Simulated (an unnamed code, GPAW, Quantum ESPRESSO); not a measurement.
# HfB2: valence-band photoemission, part 6 of 8

Wanted: projected DOS of HfB2, weighted into photoemission and X-ray emission spectra, at several levels of theory.

unnamed code, Quantum ESPRESSO 7.5 and GPAW 26.7.0; DFT, PBE, plane-wave PAW, default files, scalar-relativistic (the session's first sound run).

So far. Step 2 (Self-consistent run, DOS and bands): The DOS rests on a finite mesh, so a small value at the Fermi level is uncertain. At the Fermi level the DOS is 0.26 states/eV a cell, and on the broadened curves Hf 5d holds 71 % of the total there. Step 6 (The same cell in Quantum ESPRESSO): The run ends at a pressure of 1.11 GPa.

## 9. Quantum ESPRESSO: bands

Level of this step: DFT, PBE, plane waves, ultrasoft GBRV pseudopotentials, scalar-relativistic (Quantum ESPRESSO).

The bands are solved at chosen points on the fixed potential.

bands.in

```
&control
  calculation = 'bands'
  prefix = 'pes'
  outdir = './tmp'
  pseudo_dir = './pp'
  verbosity = 'high'
/
&system
  ibrav = 0
  nat = 3
  ntyp = 2
  ecutwfc = 40.0
  ecutrho = 200.0
  occupations = 'smearing'
  nbnd = 19
  smearing = 'fd'
  degauss = 0.00367
/
&electrons
  conv_thr = 3e-09
  mixing_beta = 0.5
  electron_maxstep = 120
  diago_full_acc = .true.
/
ATOMIC_SPECIES
Hf 178.4900 hf_pbe_v1.uspp.F.UPF
B 10.8100 b_pbe_v1.4.uspp.F.UPF
CELL_PARAMETERS angstrom
 3.140000000 0.000000000 0.000000000
 -1.570000000 2.719319768 0.000000000
 0.000000000 0.000000000 3.480000000
ATOMIC_POSITIONS crystal
Hf 0.000000000 0.000000000 0.000000000
B 0.666666667 0.333333333 0.500000000
B 0.333333333 0.666666667 0.500000000
K_POINTS crystal
93
 0.00000000 0.00000000 0.00000000 1
 0.05000000 0.00000000 0.00000000 1
 0.10000000 0.00000000 0.00000000 1
 0.15000000 0.00000000 0.00000000 1
 0.20000000 0.00000000 0.00000000 1
 0.25000000 0.00000000 0.00000000 1
 ! [... 85 more points ...]
 0.33333300 0.33333300 0.05000000 1
 0.33333300 0.33333300 0.00000000 1
```

Launch:

```sh
$ OMP_NUM_THREADS=1 mpirun -n 4 pw.x -nk 4 -in bands.in > bands.out
```

Log:

```text
[banner, memory and clock lines left out]
Program PWSCF v.7.5 starts

          URL

     Atomic positions and unit cell read from directory:
     ./tmp/pes.save/

     Message from routine setup:
     using ibrav=0 with symmetry is DISCOURAGED, use correct ibrav instead

     G-vector sticks info

     bravais-lattice index     =            0
     lattice parameter (alat)  =       5.9337  a.u.
     unit-cell volume          =     200.5237 (a.u.)^3
     number of atoms/cell      =            3
     number of atomic types    =            2
     number of electrons       =        18.00
     number of Kohn-Sham states=           19
     kinetic-energy cutoff     =      40.0000  Ry
     charge density cutoff     =     200.0000  Ry
     Exchange-correlation=  SLA  PW   PBX  PBC
                           (   1   4   3   4   0   0   0)

     celldm(1)=   5.933740  celldm(2)=   0.000000  celldm(3)=   0.000000
     celldm(4)=   0.000000  celldm(5)=   0.000000  celldm(6)=   0.000000

     crystal axes: (cart. coord. in units of alat)
               a(1) = (   1.000000   0.000000   0.000000 )
               a(2) = (  -0.500000   0.866025   0.000000 )
               a(3) = (   0.000000   0.000000   1.108280 )

     reciprocal axes: (cart. coord. in units 2 pi/alat)
               b(1) = (  1.000000  0.577350 -0.000000 )
               b(2) = (  0.000000  1.154701  0.000000 )
               b(3) = (  0.000000 -0.000000  0.902299 )

     PseudoPot. # 1 for Hf read from file:
     ./pp/hf_pbe_v1.uspp.F.UPF
     Pseudo is Ultrasoft + core correction, Zval = 12.0
     Generated by new atomic code, or converted to UPF format
     Using radial grid of  921 points,  8 beta functions with:
                l(1) =   0
                l(2) =   0
                l(3) =   0
                l(4) =   1
                l(5) =   1
                l(6) =   2
                l(7) =   2
                l(8) =   3
     Q(r) pseudized with  6 coefficients,  rinner =    1.200   1.200   1.200
                                                       1.200   1.200   1.200
                                                       1.200

     PseudoPot. # 2 for B  read from file:
     ./pp/b_pbe_v1.4.uspp.F.UPF
     Pseudo is Ultrasoft + core correction, Zval =  3.0
     Generated by new atomic code, or converted to UPF format
     Using radial grid of  781 points,  4 beta functions with:
                l(1) =   0
                l(2) =   0
                l(3) =   1
                l(4) =   1
     Q(r) pseudized with  8 coefficients,  rinner =    1.100   1.100   1.100

     atomic species   valence    mass     pseudopotential
     Hf               12.00   178.49000     Hf( 1.00)
     B                 3.00    10.81000     B ( 1.00)

     24 Sym. Ops., with inversion, found

                                    s                        frac. trans.

      isym =  1     identity

 cryst.   s( 1) = (     1          0          0      )
                  (     0          1          0      )
                  (     0          0          1      )

 cart.    s( 1) = (  1.0000000 -0.0000000  0.0000000 )
                  (  0.0000000  1.0000000  0.0000000 )
                  (  0.0000000  0.0000000  1.0000000 )

      isym =  2     180 deg rotation - cart. axis [0,0,1]

 cryst.   s( 2) = (    -1          0          0      )
                  (     0         -1          0      )
                  (     0          0          1      )

 cart.    s( 2) = ( -1.0000000  0.0000000  0.0000000 )
                  (  0.0000000 -1.0000000  0.0000000 )
                  (  0.0000000  0.0000000  1.0000000 )

      isym =  3     180 deg rotation - cart. axis [0,1,0]

 cryst.   s( 3) = (    -1          0          0      )
                  (     1          1          0      )
                  (     0          0         -1      )

 cart.    s( 3) = ( -1.0000000  0.0000000  0.0000000 )
                  (  0.0000000  1.0000000  0.0000000 )
                  (  0.0000000  0.0000000 -1.0000000 )

      isym =  4     180 deg rotation - cart. axis [1,0,0]

 cryst.   s( 4) = (     1          0          0      )
                  (    -1         -1          0      )
                  (     0          0         -1      )

 cart.    s( 4) = (  1.0000000 -0.0000000  0.0000000 )
                  (  0.0000000 -1.0000000  0.0000000 )
                  (  0.0000000  0.0000000 -1.0000000 )

      isym =  5      60 deg rotation - cryst. axis [0,0,1]

 cryst.   s( 5) = (     1          1          0      )
[...]
cart.    s( 5) = (  0.5000000 -0.8660254  0.0000000 )
[...]
isym =  6      60 deg rotation - cryst. axis [0,0,-1]

 cryst.   s( 6) = (     0         -1          0      )
[...]
cart.    s( 6) = (  0.5000000  0.8660254  0.0000000 )
[...]
isym =  7     120 deg rotation - cryst. axis [0,0,1]

 cryst.   s( 7) = (     0          1          0      )
[...]
cart.    s( 7) = ( -0.5000000 -0.8660254  0.0000000 )
[...]
isym =  8     120 deg rotation - cryst. axis [0,0,-1]

 cryst.   s( 8) = (    -1         -1          0      )
[...]
cart.    s( 8) = ( -0.5000000  0.8660254  0.0000000 )
[...]
isym =  9     180 deg rotation - cryst. axis [1,-1,0]

 cryst.   s( 9) = (     0         -1          0      )
[...]
cart.    s( 9) = (  0.5000000 -0.8660254  0.0000000 )
[...]
isym = 10     180 deg rotation - cryst. axis [2,1,0]

 cryst.   s(10) = (     1          1          0      )
[...]
cart.    s(10) = (  0.5000000  0.8660254  0.0000000 )
[...]
isym = 11     180 deg rotation - cryst. axis [0,1,0]

 cryst.   s(11) = (    -1         -1          0      )
[...]
cart.    s(11) = ( -0.5000000 -0.8660254  0.0000000 )
[...]
isym = 12     180 deg rotation - cryst. axis [1,1,0]

 cryst.   s(12) = (     0          1          0      )
[...]
cart.    s(12) = ( -0.5000000  0.8660254  0.0000000 )
[...]
isym = 13     inversion

 cryst.   s(13) = (    -1          0          0      )
[...]
cart.    s(13) = ( -1.0000000  0.0000000  0.0000000 )
[...]
isym = 14     inv. 180 deg rotation - cart. axis [0,0,1]

 cryst.   s(14) = (     1          0          0      )
[...]
cart.    s(14) = (  1.0000000 -0.0000000  0.0000000 )
[...]
isym = 15     inv. 180 deg rotation - cart. axis [0,1,0]

 cryst.   s(15) = (     1          0          0      )
[...]
k(   12) = (   0.4833333   0.3175426   0.0000000), wk =   0.0215054
        k(   13) = (   0.4666666   0.3464100   0.0000000), wk =   0.0215054
        k(   14) = (   0.4499999   0.3752775   0.0000000), wk =   0.0215054
        k(   15) = (   0.4333332   0.4041450   0.0000000), wk =   0.0215054
        k(   16) = (   0.4166665   0.4330124   0.0000000), wk =   0.0215054
[...]
cryst. coord.
[...]
k(   86) = (   0.3333330   0.3333330   0.3500000), wk =   0.0215054
        k(   87) = (   0.3333330   0.3333330   0.3000000), wk =   0.0215054
        k(   88) = (   0.3333330   0.3333330   0.2500000), wk =   0.0215054
        k(   89) = (   0.3333330   0.3333330   0.2000000), wk =   0.0215054
        k(   90) = (   0.3333330   0.3333330   0.1500000), wk =   0.0215054
        k(   91) = (   0.3333330   0.3333330   0.1000000), wk =   0.0215054
        k(   92) = (   0.3333330   0.3333330   0.0500000), wk =   0.0215054
        k(   93) = (   0.3333330   0.3333330   0.0000000), wk =   0.0215054

     Dense  grid:     9623 G-vectors     FFT dimensions: (  27,  27,  30)

     Smooth grid:     6885 G-vectors     FFT dimensions: (  24,  24,  27)

     Check: negative core charge=   -0.000011

     The potential is recalculated from file :
     ./tmp/pes.save/charge-density

     negative rho (up, down):  1.069E-01 0.000E+00
     Starting wfcs are   21 randomized atomic wfcs

     Band Structure Calculation
     Davidson diagonalization with overlap

     Computing kpt #:     1  of    24 on this pool

     Computing kpt #:     2  of    24 on this pool

     Computing kpt #:     3  of    24 on this pool

     Computing kpt #:     4  of    24 on this pool

     Computing kpt #:     5  of    24 on this pool

     Computing kpt #:     6  of    24 on this pool

     Computing kpt #:     7  of    24 on this pool

     Computing kpt #:     8  of    24 on this pool

     Computing kpt #:     9  of    24 on this pool

     Computing kpt #:    10  of    24 on this pool

     Computing kpt #:    11  of    24 on this pool

     Computing kpt #:    12  of    24 on this pool

     Computing kpt #:    13  of    24 on this pool

     Computing kpt #:    14  of    24 on this pool

     Computing kpt #:    15  of    24 on this pool

     Computing kpt #:    16  of    24 on this pool

     Computing kpt #:    17  of    24 on this pool

     Computing kpt #:    18  of    24 on this pool

     Computing kpt #:    19  of    24 on this pool

     Computing kpt #:    20  of    24 on this pool

     Computing kpt #:    21  of    24 on this pool

     Computing kpt #:    22  of    24 on this pool

     Computing kpt #:    23  of    24 on this pool

     Computing kpt #:    24  of    24 on this pool

     ethr =  1.67E-11,  avg # of iterations = 27.0

     End of band structure calculation

          k = 0.0000 0.0000 0.0000 (   847 PWs)   bands (ev):

   -45.0729 -13.9575 -13.4689 -13.4689   2.8819  13.6267  13.7182  13.7182
    13.8364  20.6760  20.6760  21.2893  21.2893  21.6011  21.6011  21.6091
    24.3888  25.2668  32.7754

          k = 0.0500 0.0289 0.0000 (   841 PWs)   bands (ev):

   -45.0717 -13.9542 -13.4887 -13.4732   2.9361  13.5573  13.6832  13.7154
    13.7883  20.6370  20.6793  20.7499  20.8705  21.8009  22.0940  22.1777
    24.2241  25.4363  32.8965

          k = 0.1000 0.0577 0.0000 (   847 PWs)   bands (ev):

   -45.0683 -13.9449 -13.5466 -13.4859   3.0966  13.1226  13.6557  13.7029
    13.8399  19.9210  20.5033  20.5264  20.9204  22.2395  22.6359  23.0188
    23.8532  25.8960  33.2518

          k = 0.1500 0.0866 0.0000 (   849 PWs)   bands (ev):

   -45.0629 -13.9302 -13.6350 -13.5059   3.3570  12.5081  13.4668  13.6714
    14.0606  19.2544  20.3277  20.3615  21.0146  22.5240  23.4273  23.5822
    23.9837  26.5029  33.8200

          k = 0.2000 0.1155 0.0000 (   852 PWs)   bands (ev):

   -45.0560 -13.9116 -13.7447 -13.5309   3.7082  11.7961  13.2537  13.6134
    14.2716  18.8067  20.1653  20.3543  20.8112  22.6349  23.7244  24.4531
    25.0502  27.0717  34.5708

          k = 0.2500 0.1443 0.0000 (   852 PWs)   bands (ev):

   -45.0485 -13.8910 -13.8636 -13.5582   4.1396  11.0388  13.0432  13.5300
    14.3723  18.7090  19.9609  20.3550  20.5708  22.6712  24.2774  25.5875
    26.1989  27.4209  35.4680

          k = 0.3000 0.1732 0.0000 (   852 PWs)   bands (ev):

   -45.0409 -13.9800 -13.8703 -13.5854   4.6402  10.2658  12.8547  13.4315
    14.3095  19.0296  19.7683  19.8384  20.9409  22.6746  25.0577  26.7288
    27.4051  27.4144  34.6091

          k = 0.3500 0.2021 0.0000 (   854 PWs)   bands (ev):

   -45.0340 -14.0830 -13.8515 -13.6099   5.1987   9.4945  12.7004  13.3335
    14.1368  19.3754  19.6033  19.7152  21.4038  22.6664  25.9330  26.7816
    28.0066  28.6305  33.6830

          k = 0.4000 0.2309 0.0000 (   854 PWs)   bands (ev):

[...]
29.1045  29.8007  32.9208

          k = 0.4500 0.2598 0.0000 (   856 PWs)   bands (ev):

[...]
30.0933  30.7495  32.2276

          k = 0.5000 0.2887 0.0000 (   872 PWs)   bands (ev):

[...]
30.6526  31.1481  31.7814

          k = 0.4833 0.3175 0.0000 (   864 PWs)   bands (ev):

[...]
30.6148  31.0516  31.8713

          k = 0.4667 0.3464 0.0000 (   866 PWs)   bands (ev):

[...]
30.5060  30.8434  32.0595

          k = 0.4500 0.3753 0.0000 (   866 PWs)   bands (ev):

[...]
30.3369  30.5966  32.2718

          k = 0.4333 0.4041 0.0000 (   874 PWs)   bands (ev):

[...]
30.1183  30.3336  32.0978

          k = 0.4167 0.4330 0.0000 (   872 PWs)   bands (ev):

[...]
k = 0.3333 0.5773 0.3158 (   861 PWs)   bands (ev):

[...]
27.2749  28.8144  31.7837

          k = 0.3333 0.5773 0.2707 (   867 PWs)   bands (ev):

[...]
27.7632  29.3701  31.3288

          k = 0.3333 0.5773 0.2256 (   867 PWs)   bands (ev):

[...]
28.1814  29.8899  30.8396

          k = 0.3333 0.5773 0.1805 (   867 PWs)   bands (ev):

[...]
28.5063  30.2573  30.3575

          k = 0.3333 0.5773 0.1353 (   867 PWs)   bands (ev):

   -45.0163 -13.9961 -13.9961 -13.8551   8.1455   8.1455   9.2628  13.8239
    13.8239  19.2417  19.2417  20.3297  25.3970  25.3970  25.5359  28.7101
    28.7101  29.9377  29.9377

          k = 0.3333 0.5773 0.0902 (   870 PWs)   bands (ev):

   -45.0171 -14.0004 -14.0004 -13.8294   8.2446   8.2446   9.0496  13.9231
    13.9231  18.7687  18.7687  20.1916  25.7019  25.7019  26.4283  28.7476
    28.7476  29.6635  29.6635

          k = 0.3333 0.5773 0.0451 (   867 PWs)   bands (ev):

   -45.0175 -14.0031 -14.0031 -13.8128   8.3092   8.3092   8.9165  13.9994
    13.9994  18.4605  18.4605  20.1067  25.9376  25.9376  27.2300  28.6464
    28.6465  29.5679  29.5679

          k = 0.3333 0.5773 0.0000 (   858 PWs)   bands (ev):

   -45.0177 -14.0038 -14.0038 -13.8070   8.3316   8.3316   8.8714  14.0285
    14.0285  18.3528  18.3528  20.0782  26.0299  26.0299  27.6309  28.5805
    28.5805  29.4041  29.5544

     XML data file, pseudopotentials, collected wavefunctions

```

The electronic bands at the labelled points (eV, zero at the Fermi level; # counts the bands kept):

```
    point     #2     #3     #4     #5     #6    #7    #8    #9
        Γ  -3.14  -3.05  -3.05  -2.93   3.90  3.90  4.52  4.52
  halfway  -5.73  -3.73  -3.24  -2.40   1.94  3.19  3.58  3.80
        M  -9.20  -4.28  -3.59  -3.01   1.95  2.60  5.44  5.60
  halfway  -9.01  -5.74  -3.89  -0.90  -0.72  3.24  4.82  5.97
        K  -8.44  -7.90  -2.74  -2.74   1.58  1.58  3.31  9.26
  halfway  -5.95  -4.39  -3.79  -1.46   1.43  1.44  4.26  6.02
        Γ  -3.14  -3.05  -3.05  -2.93   3.90  3.90  4.52  4.52
  halfway  -6.29  -2.45  -2.45   0.01   1.25  1.25  2.81  2.81
        A  -8.51  -1.35  -1.35   0.18   0.18  0.87  0.87  2.10
  halfway  -6.76  -5.24  -3.99  -1.88   2.59  2.71  3.08  4.31
        L  -7.66  -5.12  -4.85  -2.83   3.85  4.04  6.13  7.07
  halfway  -8.14  -5.43  -4.21  -3.02   4.23  5.21  6.39  6.59
        H  -9.29  -5.65  -3.31  -3.31   4.33  5.27  6.80  6.80
  halfway  -6.22  -5.79  -4.53  -2.29   2.86  3.73  3.79  4.41
        A  -8.51  -1.35  -1.35   0.18   0.18  0.87  0.87  2.10
jump to L  -7.66  -5.12  -4.85  -2.83   3.85  4.04  6.13  7.07
  halfway  -9.03  -4.47  -3.46  -3.43   1.22  4.56  5.85  6.62
        M  -9.20  -4.28  -3.59  -3.01   1.95  2.60  5.44  5.60
jump to H  -9.29  -5.65  -3.31  -3.31   4.33  5.27  6.80  6.80
  halfway  -8.88  -6.90  -3.13  -3.13   3.75  3.75  3.97  7.03
        K  -8.44  -7.90  -2.74  -2.74   1.58  1.58  3.31  9.26
```

Of the bands kept, 2 cross the Fermi level on this path.

[end of part 6 of 8]

[Logs are printed without paths, hosts, clocks, repeated set-up lines and the standing remarks that a program may print on its own settings, such as how far it seeks lower states.]

[Hosts, paths, dates, database ids (printed as entryN), source tags and the programs' standing remarks are cut or masked in the printed files.]

[Maps of the electrostatic potential energy from the unnamed code leave out the sawtooth potential of an applied field or a dipole correction, so their vacuum need not be flat; work functions include it.]

[Peak lists hold at most the 14 tallest peaks of each spectrum; further lines can be left out.]
